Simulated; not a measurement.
# Mg_Th (0) in a 80-atom cell of ThCl4 (I4_1/amd)

How does the lattice of ThCl4 (I4_1/amd) respond to Mg_Th at charge 0, and which states lie at the filling edge? The model is a cell of 80 host atoms with 1 Th taken out and 1 Mg put in.

Calculated with an electronic-structure code; plane-wave PAW DFT, PBEsol; relaxation and single points of a defect supercell.

## 1. Starting point

The cell holds 80 atoms: 15 Th, 64 Cl and 1 Mg. Its edges and angles: a = 14.105 Å, b = 14.105 Å, c = 14.105 Å, α = 106.4°, β = 106.4°, γ = 115.8°. It derives from ThCl4 (space group I4_1/amd). Nearest the centre at fractional (0.500, 0.500, 0.500): Mg72 at 0.00 Å, Cl75 at 2.71 Å, Cl9 at 2.71 Å, Cl48 at 2.71 Å, Cl53 at 2.71 Å, Cl10 at 2.89 Å, Cl76 at 2.89 Å, Cl14 at 2.89 Å.

Structure file:

```xyz
80
Lattice="-8.4479 8.4479 7.4973 8.4479 -8.4479 7.4973 8.4479 8.4479 -7.4973" Properties=species:S:1:pos:R:3 pbc="T T T"
Th    0.0000    4.2239    1.8743
Th    0.0000    0.0000    0.0000
Cl    4.2239   -1.5671    3.2005
Cl    1.5671    0.0000    5.0748
Cl    2.6568    0.0000    0.5482
Cl    0.0000    1.5671    2.4225
Cl    4.2239    2.6568   -1.3261
Cl    5.7911    0.0000    0.5482
Cl    4.2239    1.5671    3.2005
Cl    2.6568    4.2239    1.3261
Th    4.2239    8.4479   -1.8743
Th    4.2239    4.2239   -3.7487
Cl    8.4479    2.6568   -0.5482
Cl    5.7911    4.2239    1.3261
Cl    6.8807    4.2239   -3.2005
Cl    4.2239    5.7911   -1.3261
Cl    8.4479    6.8807   -5.0748
Cl   10.0150    4.2239   -3.2005
Cl    8.4479    5.7911   -0.5482
Cl    6.8807    8.4479   -2.4225
Th    4.2239    0.0000    5.6230
Th    4.2239   -4.2239    3.7487
Cl    8.4479   -5.7911    6.9491
Cl    5.7911   -4.2239    8.8235
Cl    6.8807   -4.2239    4.2969
Cl    4.2239   -2.6568    6.1712
Cl    8.4479   -1.5671    2.4225
Cl   10.0150   -4.2239    4.2969
Cl    8.4479   -2.6568    6.9491
Cl    6.8807    0.0000    5.0748
Th    8.4479    4.2239    1.8743
Th    8.4479    0.0000    0.0000
Cl   12.6718   -1.5671    3.2005
Cl   10.0150    0.0000    5.0748
Cl   11.1046    0.0000    0.5482
Cl    8.4479    1.5671    2.4225
Cl   12.6718    2.6568   -1.3261
Cl   14.2389    0.0000    0.5482
Cl   12.6718    1.5671    3.2005
Cl   11.1046    4.2239    1.3261
Th   -4.2239    8.4479    5.6230
Th   -4.2239    4.2239    3.7487
Cl    0.0000    2.6568    6.9491
Cl   -2.6568    4.2239    8.8235
Cl   -1.5671    4.2239    4.2969
Cl   -4.2239    5.7911    6.1712
Cl    0.0000    6.8807    2.4225
Cl    1.5671    4.2239    4.2969
Cl    0.0000    5.7911    6.9491
Cl   -1.5671    8.4479    5.0748
Th    0.0000   12.6718    1.8743
Th    0.0000    8.4479    0.0000
Cl    4.2239    6.8807    3.2005
Cl    1.5671    8.4479    5.0748
Cl    2.6568    8.4479    0.5482
Cl    0.0000   10.0150    2.4225
Cl    4.2239   11.1046   -1.3261
Cl    5.7911    8.4479    0.5482
Cl    4.2239   10.0150    3.2005
Cl    2.6568   12.6718    1.3261
Th    0.0000    4.2239    9.3717
Th    0.0000    0.0000    7.4973
Cl    4.2239   -1.5671   10.6978
Cl    1.5671    0.0000   12.5721
Cl    2.6568    0.0000    8.0455
Cl    0.0000    1.5671    9.9199
Cl    4.2239    2.6568    6.1712
Cl    5.7911    0.0000    8.0455
Cl    4.2239    1.5671   10.6978
Cl    2.6568    4.2239    8.8235
Th    4.2239    8.4479    5.6230
Mg    4.2239    4.2239    3.7487
Cl    8.4479    2.6568    6.9491
Cl    5.7911    4.2239    8.8235
Cl    6.8807    4.2239    4.2969
Cl    4.2239    5.7911    6.1712
Cl    8.4479    6.8807    2.4225
Cl   10.0150    4.2239    4.2969
Cl    8.4479    5.7911    6.9491
Cl    6.8807    8.4479    5.0748
```

The host's dielectric constants go in as inputs: (4.05, 4.05, 3.65) for the electrons alone, (11.69, 11.69, 6.61) with the ions, from a response run on this crystal (DFPT, PBEsol) at that run's own cell.

The cell's shortest repeat is 14.1 Å.

The run is spin-polarised, with the moment locked to 2 μB.

## 2. Relaxing the atoms, PBEsol

Random displacements of about 0.05 Å break the site symmetry at the start, so that the relaxation can reach a distorted minimum if there is one. Forces are taken at the zone centre alone. The moment is locked at 2 μB to get this spin state; other moments, where tried, are runs of their own.

A first try with fixed occupations did not converge (60 cycles in all, 63 s). This run has a Fermi–Dirac width of 0.01 eV.

Contents of q0_M2.relax_smeared/input.yaml:

```yaml
crystal:
  lattice:
    - [-4.22392626, 4.22392626, 3.74866518]
    - [4.22392626, -4.22392626, 3.74866518]
    - [4.22392626, 4.22392626, -3.74866518]
  atoms:
    - { symbol: Th, position: [0.75, 0.25, 0.5] }
    - { symbol: Th, position: [0.0, 0.0, 0.0] }
    - { symbol: Cl, position: [0.241373, 0.92688, 0.314493] }
    - { symbol: Cl, position: [0.67688, 0.862387, 0.185507] }
    - { symbol: Cl, position: [0.07312, 0.387613, 0.314493] }
    - { symbol: Cl, position: [0.508627, 0.32312, 0.185507] }
    - { symbol: Cl, position: [0.137613, 0.32312, 0.814493] }
    - { symbol: Cl, position: [0.07312, 0.758627, 0.685507] }
    - { symbol: Cl, position: [0.612387, 0.92688, 0.685507] }
    - { symbol: Cl, position: [0.67688, 0.491373, 0.814493] }
  supercell: [2, 2, 2]
  defects: [{ substitution: { at: 71, symbol: Mg } }]
basis:
  ecutwfc: 420
  xc_grid: 2
hamiltonian:
  xc: pbesol
  pseudopotentials: { kind: paw, paw: { folder: soft_1 }, xc_functional: pbe }
kpoints:
  mp_grid: { grid: [1, 1, 1] }
magnetization:
  spin_polarized: true
  initial_magnetization: 2
  spin_locking: { lock_magnetization: hard }
scf:
  occupations: { method: fermi_dirac, width: 0.01 }
  max_iter: 60
output:
  forces: true
  charged_corrections:
    epsilon: [4.05, 4.05, 3.65]
    static_epsilon: [11.69, 11.69, 6.61]
    defect_position: [0.5, 0.5, 0.5]
relax:
  f_tol: 0.02
  max_steps: 60
  random_displacement: { amplitude: 0.05, seed: 1332 }
checkpoint:
  write: "../q0_M2.relax_smeared.run"
  compress: false
  write_wavefunctions: true
  write_every: 100000
```

Started as:

```
> dft run input.yaml --threads 8 --pin off --max-ram 17899MiB --backend cpu --events-out ev --progress --plain --runs-dir out
```

Numbers of over 12 decimals in the logs are rounded to 6 here.

What it wrote:

```text
[... repeated set-up lines and file paths are left out, and long positions are rounded to six places ...]
Warning: where an SCF of this run starts from atoms to list the orders of its open shells, Th (sites 0, 1, 10, 11, 20, 21, 30, 31, 40, 41, 50, 51, 60, 61, 70, from 0) starts with 0.34 μB on its 5f shell, in the place of the 0.03 μB that the deck gives it: an [...]
Engine: dft, x86_64-unknown-linux-gnu
Pseudopotentials: kind: paw
Pseudopotential: Th, paw, valence charge 12, recommended cutoff 420 eV (normal), soft_1/Th.paw
Pseudopotential: Cl, paw, valence charge 7, recommended cutoff 420 eV (normal), soft_1/Cl.paw
Pseudopotential: Mg, paw, valence charge 10, recommended cutoff 420 eV (normal), soft_1/Mg.paw
Functional definition: PBEsol
  exchange = pbesol_x
  correlation = pbesol_c
Crystal: 80 atoms, lattice volume = 2140.224 Å³
Basis set: ecut = 420 eV, 41909 PW (Γ), exchange–correlation on 192×192×192 points (8 copies of the dense FFT grid, shifted against one another)
Bands: 400, of which v1, the nominal top of the filled ones, is band 319 counted from 1 (318 counted from 0)
Symmetry: 1 space group operations
k-points: 1
Non-local potential: Th, projectors of the file, l = 0: 3, l = 1: 2, l = 2: 2, l = 3: 3
Non-local potential: Cl, projectors of the file, l = 0: 2, l = 1: 2, l = 2: 1
Non-local potential: Mg, projectors of the file, l = 0: 3, l = 1: 2, l = 2: 1
PAW form: soft (Blöchl's): semilocal exchange-correlation on the pseudo side does not see the compensation charge
PAW frozen core: Th, regenerated for the run's functional, and the local potential with it (the file was generated under x = pbe(κ = 0.804, μ = 0.219515), c = pbe(β = 0.066725))
PAW frozen core: Cl, regenerated for the run's functional, and the local potential with it (the file was generated under x = pbe(κ = 0.804, μ = 0.219515), c = pbe(β = 0.066725))
PAW frozen core: Mg, regenerated for the run's functional, and the local potential with it (the file was generated under x = pbe(κ = 0.804, μ = 0.219515), c = pbe(β = 0.066725))
PAW one-centre angular grid: Th, 590 points (default); XC on 64 Gauss nodes
PAW one-centre angular grid: Cl, 110 points (default); XC on 64 Gauss nodes
PAW one-centre angular grid: Mg, 110 points (default); XC on 64 Gauss nodes
Initial density: superposition of atomic densities (chi_scale 0.1, normalization cell, long waves kept (reshape's long-wave potential 0.16 eV rms))
Starting moments: Σ|m| = 2 μB on 80 of 80 sites
Initial wavefunctions: pseudopotential atomic-orbital guess
Functional: x = pbesol(κ = 0.804, μ = 0.123457), c = pbesol(β = 0.046)
SCF iter   1: F=—  HF=-265896.028095 eV  |F-HF|=—  |Δ(HF+E_count)|=         —  Δρ=2.17e-2 (↑1.68e-2 ↓2.17e-2)  dr2=8.90e1  dr2_m=7.50e-1  M=2.000 μB ∫|m|=2.235 μB  β_m=0.30  ethr=3.10e-3  ⟨swp⟩=6.0  Hψ=3060  notcnv=0
preconditioner: auto → Kerker (q_TF=auto, 2.230 Å⁻¹)  [metal: Δε(μ)=0.011 eV  Ē_g=10.632 eV  σ=0.010 eV  W_gap=0.27  n_scr=364 (ndim 8)  ℏωp=19.7 eV  f_vac=0.016  D(μ)=58.88/eV (n_scr^D=364)]
spin=Collinear: Kerker preconditioning applied to the charge; magnetization (m = ρ↑ − ρ↓) channel mixes plain (no charge-response kernel on spin).
SCF iter   2: F=—  HF=-265894.425766 eV  |F-HF|=—  |Δ(HF+E_count)|=    1.60e0  Δρ=1.51e-2 (↑1.15e-2 ↓1.51e-2)  dr2=4.61e1  dr2_m=4.17e-1  M=2.000 μB ∫|m|=2.135 μB  β_m=0.62  ethr=3.10e-3  ⟨swp⟩=3.0  Hψ=1807  notcnv=0  defer=86
SCF iter   3: F=—  HF=-265892.297392 eV  |F-HF|=—  |Δ(HF+E_count)|=    2.13e0  Δρ=2.70e-3 (↑2.67e-3 ↓2.70e-3)  dr2=1.56e0  dr2_m=1.53e-3  M=2.000 μB ∫|m|=2.109 μB  β_m=0.75  ethr=3.10e-3  ⟨swp⟩=6.5  Hψ=2002  notcnv=0  defer=86
SCF iter   4: F=—  HF=-265892.705330 eV  |F-HF|=—  |Δ(HF+E_count)|=   4.08e-1  Δρ=1.35e-3 (↑1.05e-3 ↓1.35e-3)  dr2=1.78e-1  dr2_m=4.29e-3  M=2.000 μB ∫|m|=2.138 μB  β_m=0.80  ethr=2.44e-4  ⟨swp⟩=5.5  Hψ=1515  notcnv=0  defer=102
SCF iter   5: F=—  HF=-265892.984870 eV  |F-HF|=—  |Δ(HF+E_count)|=         —  Δρ=5.72e-4 (↑4.75e-4 ↓5.72e-4)  dr2=4.09e-2  dr2_m=1.06e-3  M=2.000 μB ∫|m|=2.142 μB  β_m=0.80  ethr=2.79e-5  ⟨swp⟩=5.0  Hψ=1614  notcnv=0  defer=102
SCF iter   6: F=—  HF=-265893.010516 eV  |F-HF|=—  |Δ(HF+E_count)|=   2.56e-2  Δρ=2.30e-4 (↑2.30e-4 ↓2.06e-4)  dr2=6.95e-3  dr2_m=3.37e-5  M=2.000 μB ∫|m|=2.144 μB  β_m=0.90  ethr=6.41e-6  ⟨swp⟩=7.0  Hψ=1417  notcnv=0  defer=102
SCF iter   7: F=—  HF=-265893.019140 eV  |F-HF|=—  |Δ(HF+E_count)|=   8.62e-3  Δρ=1.27e-4 (↑6.01e-5 ↓1.27e-4)  dr2=9.66e-4  dr2_m=8.98e-5  M=2.000 μB ∫|m|=2.148 μB  β_m=0.95  ethr=1.09e-6  ⟨swp⟩=5.5  Hψ=1569  notcnv=0  defer=102
SCF iter   8: F=—  HF=-265893.019735 eV  |F-HF|=—  |Δ(HF+E_count)|=   5.95e-4  Δρ=3.11e-5 (↑2.66e-5 ↓3.11e-5)  dr2=1.04e-4  dr2_m=2.20e-6  M=2.000 μB ∫|m|=2.148 μB  β_m=0.96  ethr=1.51e-7  ⟨swp⟩=2.0  Hψ=1314  notcnv=0  defer=102
SCF iter   9: F=—  HF=-265893.019872 eV  |F-HF|=—  |Δ(HF+E_count)|=   1.36e-4  Δρ=3.06e-5 (↑1.07e-5 ↓3.06e-5)  dr2=5.17e-5  dr2_m=4.43e-6  M=2.000 μB ∫|m|=2.148 μB  β_m=0.98  ethr=1.64e-8  ⟨swp⟩=2.0  Hψ=1405  notcnv=0  defer=102
SCF iter  10: F=—  HF=-265893.019900 eV  |F-HF|=—  |Δ(HF+E_count)|=   2.79e-5  Δρ=8.57e-6 (↑6.35e-6 ↓8.57e-6)  dr2=7.50e-6  dr2_m=3.40e-7  M=2.000 μB ∫|m|=2.148 μB  β_m=0.99  ethr=8.10e-9  ⟨swp⟩=2.0  Hψ=1259  notcnv=0  defer=102
SCF iter  11: F=—  HF=-265893.019904 eV  |F-HF|=—  |Δ(HF+E_count)|=   4.44e-6  Δρ=5.31e-6 (↑2.16e-6 ↓5.31e-6)  dr2=1.48e-6  dr2_m=1.26e-7  M=2.000 μB ∫|m|=2.148 μB  β_m=0.98  ethr=1.18e-9  ⟨swp⟩=2.0  Hψ=1359  notcnv=0  defer=102
SCF iter  12: F=—  HF=-265893.019905 eV  |F-HF|=—  |Δ(HF+E_count)|=   9.16e-7  Δρ=2.24e-6 (↑7.96e-7 ↓2.24e-6)  dr2=2.71e-7  dr2_m=2.72e-8  M=2.000 μB ∫|m|=2.148 μB  β_m=0.99  ethr=2.32e-10  ⟨swp⟩=2.0  Hψ=1258  notcnv=0  defer=102
SCF iter  13: F=-265893.019904 eV  HF=-265893.019905 eV  |F-HF|=6.04e-7  |Δ(HF+E_count)|=   8.11e-8  Δρ=3.32e-6 (↑2.55e-7 ↓3.32e-6)  dr2=7.15e-7  dr2_m=5.34e-8  M=2.000 μB ∫|m|=2.148 μB  ethr=4.26e-11  ⟨swp⟩=1.0  Hψ=2038  notcnv=0
SCF 1 converged in 13 iterations: F = -265893.019904 eV  dr2 = 7.15e-7
  greatest PAW one-centre occupation: 1.000 electrons in one spin orbital (limit 2), on the Mg atom at site 71 (counted from 0), in its partial waves of l = 0
relax step   1: F+E_penalty+E_count = -265893.01990441 eV  Δ(F+E_penalty+E_count) = +0.000e0 eV  max|allowed force component| = 1.181e0 eV/Å  Δτ_max = 0.0000 Å  (13 SCF iters, dr2 threshold 1.00e-5 eV, accepted)
[... the SCF cycles and remarks between the steps are left out from here to the last step ...]
[...]
relax step  13: F+E_penalty+E_count = -265894.16927500 eV  Δ(F+E_penalty+E_count) = -1.694e-2 eV  max|allowed force component| = 5.090e-2 eV/Å  Δτ_max = 0.0755 Å  (7 SCF iters, dr2 threshold 3.34e-6 eV, accepted)
relax step  14: F+E_penalty+E_count = -265894.17443344 eV  Δ(F+E_penalty+E_count) = -5.158e-3 eV  max|allowed force component| = 6.867e-2 eV/Å  Δτ_max = 0.0562 Å  (8 SCF iters, accepted)
relax step  15: F+E_penalty+E_count = -265894.17808891 eV  Δ(F+E_penalty+E_count) = -3.655e-3 eV  max|allowed force component| = 5.661e-2 eV/Å  Δτ_max = 0.0384 Å  (7 SCF iters, dr2 threshold 7.16e-7 eV, accepted)
relax step  16: F+E_penalty+E_count = -265894.17984086 eV  Δ(F+E_penalty+E_count) = -1.752e-3 eV  max|allowed force component| = 5.276e-2 eV/Å  Δτ_max = 0.0292 Å  (6 SCF iters, dr2 threshold 2.18e-6 eV, accepted)
relax step  17: F+E_penalty+E_count = -265894.18055842 eV  Δ(F+E_penalty+E_count) = -7.176e-4 eV  max|allowed force component| = 2.897e-2 eV/Å  Δτ_max = 0.0193 Å  (5 SCF iters, dr2 threshold 1.89e-6 eV, accepted)
relax step  18: F+E_penalty+E_count = -265894.18135080 eV  Δ(F+E_penalty+E_count) = -7.924e-4 eV  max|allowed force component| = 7.979e-3 eV/Å  Δτ_max = 0.0237 Å  (6 SCF iters, accepted)
relax step  19: F+E_penalty+E_count = -265894.18202365 eV  Δ(F+E_penalty+E_count) = -6.729e-4 eV  max|allowed force component| = 1.312e-2 eV/Å  Δτ_max = 0.0364 Å  (7 SCF iters, accepted)
relax step  20: F+E_penalty+E_count = -265894.18141566 eV  Δ(F+E_penalty+E_count) = +6.080e-4 eV  max|allowed force component| = 4.025e-2 eV/Å  Δτ_max = 0.0999 Å  (8 SCF iters, rejected (line search))
relax step  21: F+E_penalty+E_count = -265894.18289174 eV  Δ(F+E_penalty+E_count) = -8.681e-4 eV  max|allowed force component| = 1.079e-2 eV/Å  Δτ_max = 0.0488 Å  (7 SCF iters, accepted)
relax step  22: F+E_penalty+E_count = -265894.18237097 eV  Δ(F+E_penalty+E_count) = +5.208e-4 eV  max|allowed force component| = 1.492e-2 eV/Å  Δτ_max = 0.0504 Å  (7 SCF iters, rejected (line search))
SCF iter   1: F=—  HF=-265894.183659 eV  |F-HF|=—  |Δ(HF+E_count)|=         —  Δρ=2.51e-4 (↑2.02e-4 ↓2.51e-4)  dr2=2.86e-3  dr2_m=1.32e-4  M=2.000 μB ∫|m|=2.150 μB  β_m=0.65  ethr=4.56e-6  ⟨swp⟩=8.0  Hψ=2705  notcnv=0  defer=74
SCF iter   2: F=—  HF=-265894.183208 eV  |F-HF|=—  |Δ(HF+E_count)|=   4.51e-4  Δρ=1.01e-4 (↑8.35e-5 ↓1.01e-4)  dr2=4.77e-4  dr2_m=3.29e-5  M=2.000 μB ∫|m|=2.150 μB  β_m=0.65  ethr=4.49e-7  ⟨swp⟩=2.5  Hψ=1342  notcnv=0  defer=74
SCF iter   3: F=—  HF=-265894.183253 eV  |F-HF|=—  |Δ(HF+E_count)|=   4.57e-5  Δρ=2.23e-5 (↑2.23e-5 ↓2.21e-5)  dr2=4.41e-5  dr2_m=1.71e-6  M=2.000 μB ∫|m|=2.150 μB  β_m=0.82  ethr=7.48e-8  ⟨swp⟩=2.0  Hψ=1261  notcnv=0  defer=74
SCF iter   4: F=—  HF=-265894.183265 eV  |F-HF|=—  |Δ(HF+E_count)|=   1.14e-5  Δρ=4.27e-6 (↑3.76e-6 ↓4.27e-6)  dr2=1.63e-6  dr2_m=2.58e-8  M=2.000 μB ∫|m|=2.150 μB  β_m=0.91  ethr=6.91e-9  ⟨swp⟩=2.0  Hψ=1352  notcnv=0  defer=74
SCF iter   5: F=—  HF=-265894.183266 eV  |F-HF|=—  |Δ(HF+E_count)|=   1.42e-6  Δρ=1.33e-6 (↑1.26e-6 ↓1.33e-6)  dr2=2.54e-7  dr2_m=1.72e-9  M=2.000 μB ∫|m|=2.150 μB  β_m=0.94  ethr=2.56e-10  ⟨swp⟩=2.0  Hψ=1270  notcnv=0  defer=74
SCF iter   6: F=-265894.183267 eV  HF=-265894.183267 eV  |F-HF|=1.55e-8  |Δ(HF+E_count)|=   2.62e-7  Δρ=4.84e-7 (↑3.33e-7 ↓4.84e-7)  dr2=2.04e-8  dr2_m=8.25e-10  M=2.000 μB ∫|m|=2.150 μB  ethr=1.57e-11  ⟨swp⟩=2.5  Hψ=2689  notcnv=0
SCF 23 converged in 6 iterations: F = -265894.183267 eV  dr2 = 2.04e-8
relax step  23: F+E_penalty+E_count = -265894.18326658 eV  Δ(F+E_penalty+E_count) = -3.748e-4 eV  max|allowed force component| = 7.969e-3 eV/Å  Δτ_max = 0.0246 Å  (6 SCF iters, accepted)
NSCF: frozen V_eff on 1 k-points
the band table was solved once a step of the walk had ended and its energy, with any forces and stress, was formed, with the checks that follow a solve (3282 applications of the Hamiltonian). They found nothing against the state; [...]
SCF converged after 6 iterations
Stability checked in part: among states of this total moment the steps that led to this state did not find it unstable. No probe was made; neither looks for a lower state of another moment (fixed_total_moment; see scf.lower_state_search)
Magnetization: 2.0000 μB (320.0000 up, 318.0000 down)
Absolute magnetization: 2.1527 μB (∫|ρ↑−ρ↓|, with the PAW one-centre terms)
Spin contamination: 0.0039 ħ² per cell (⟨S²⟩ above its minimum at these occupations)
Per-site moments (μB) at R_I (Å): [(-0.00337154, 1.098211), (-2.3118268393180505e-5, 1.109990), (0.00124153, 1.132577), [... 77 left out ...]
Free energy (F): -265894.183267 eV
Harris-Foulkes:  -265894.183267 eV  (|F-HF|=1.55e-8)
Internal energy: -265894.183267 eV  (E = F + TS)
E sigma→0 (E₀):  -265894.183267 eV
Fermi energy:    4.157786 (↑ 5.834675, ↓ 4.122390) eV
--- Per-component energies (eV) ---
  E_band       = -2838.757329
  E_kinetic    = 13165.003718
  E_local      = -26239.406056  (includes V_loc(G=0)·N_el)
  E_nonlocal   = 4481.973050
  E_hartree    = 8432.057457
  E_xc         = -15731.963115
  E_vxc        = -10133.278108  (∫ρ·V_xc dr)
  E_paw        = -216447.661992  (= ΣΔE_a)
  E_vpaw       = -977.171744  (= ΣTr[D̂ρ^β])
  E_aug_tail   = 0.006930  (compensation charges beyond the density's cutoff)
  E_ewald      = -33561.328383
  E_core_change = 7.135125  (= ΣΔE_core)
  E_smearing   = -0.000000  (= −TS)
  E_closure    = 0.000000  (closes the sum)
  Σ components = -265894.183267   (vs F -265894.183267, Δ=0.00e0)
--- Forces (eV/Å), atoms counted from 1 ---
  atom   1  Th    -0.00643469    -0.00042525     0.00119848
  atom   2  Th     0.00121694     0.00340567    -0.00012340
  [... 6 atoms left out ...]
  atom   9  Cl     0.00171269     0.00308972     0.00109956
  atom  10  Cl    -0.00009307     0.00237571     0.00163889
  [... 3 atoms left out ...]
  atom  14  Cl     0.00131527    -0.00014190    -0.00160659
  [... 6 atoms left out ...]
  atom  21  Th     0.00027408    -0.00356020     0.00063444
  [... 26 atoms left out ...]
  atom  48  Cl     0.00175757     0.00277797    -0.00286647
  [... 4 atoms left out ...]
  atom  53  Cl    -0.00310595     0.00124985     0.00082948
  [... 13 atoms left out ...]
  atom  67  Cl     0.00065050     0.00313600    -0.00308122
  [... 4 atoms left out ...]
  atom  72  Mg     0.00156054    -0.00346981     0.00796949
  [... 2 atoms left out ...]
  atom  75  Cl     0.00073061    -0.00224571     0.00026191
  atom  76  Cl    -0.00105031    -0.00463641    -0.00606274
  [... 4 atoms left out ...]
  max |Σ_I F_I| component: 5.44e-5 eV/Å
--- Band table (eV) ---
  k-point 0 ↑: bands = ["-70.0283", "-36.9931", "-36.9769", "-36.9369", [... 392 left out ...] "8.1921", "8.2074", "8.2126", "8.2178"]
  k-point 0 ↓: bands = ["-70.0289", "-36.9941", "-36.9776", "-36.9376", [... 392 left out ...] "8.1924", "8.2078", "8.2128", "8.2183"]
--- Relaxed structure (23 steps of the walk, 21 accepted, 0 SCFs on fresh bases) ---
  F+E_penalty+E_count = -265894.18326658 eV   max|allowed force component| = 7.969e-3 eV/Å
  atoms:
    - { symbol: Th, position: [0.365335, 0.108735, 0.243250] }
    - { symbol: Th, position: [-0.002015, -0.002566, -0.001500] }
    [... 6 atoms left out ...]
    - { symbol: Cl, position: [0.341344, 0.484597, 0.362366] }
    - { symbol: Cl, position: [0.343228, 0.241008, 0.405560] }
    [... 3 atoms left out ...]
    - { symbol: Cl, position: [0.335658, 0.438137, 0.594616] }
    [... 6 atoms left out ...]
    - { symbol: Th, position: [0.377421, 0.622106, 0.254600] }
    [... 26 atoms left out ...]
    - { symbol: Cl, position: [0.510313, 0.365370, 0.353068] }
    [... 4 atoms left out ...]
    - { symbol: Cl, position: [0.622607, 0.479215, 0.638214] }
    [... 13 atoms left out ...]
    - { symbol: Cl, position: [0.588078, 0.668948, 0.391264] }
    [... 4 atoms left out ...]
    - { symbol: Mg, position: [0.556134, 0.555581, 0.500568] }
    [... 2 atoms left out ...]
    - { symbol: Cl, position: [0.512477, 0.657286, 0.647320] }
    - { symbol: Cl, position: [0.778841, 0.697198, 0.609541] }
    [... 4 atoms left out ...]
```

Run time: 8 min. Hardware: 8 threads of Intel Xeon Platinum 8559C (Emerald Rapids), shared host; peak memory 4.9 GiB.

(Continued in part 2 of 2.)

[Logs are printed without paths, hosts, clocks, repeated set-up lines and the standing remarks that a program may print on its own settings, such as how far it seeks lower states.]

[Hosts, paths, dates, database ids (printed as entryN), source tags and the programs' standing remarks are cut or masked in the printed files.]

[A defect's name tells the site on which it was built; relaxed atoms can leave that site.]

[For some hosts the program warned that the k-mesh of the response run may be too coarse for force constants and the static dielectric constant; such warnings are not shown here.]
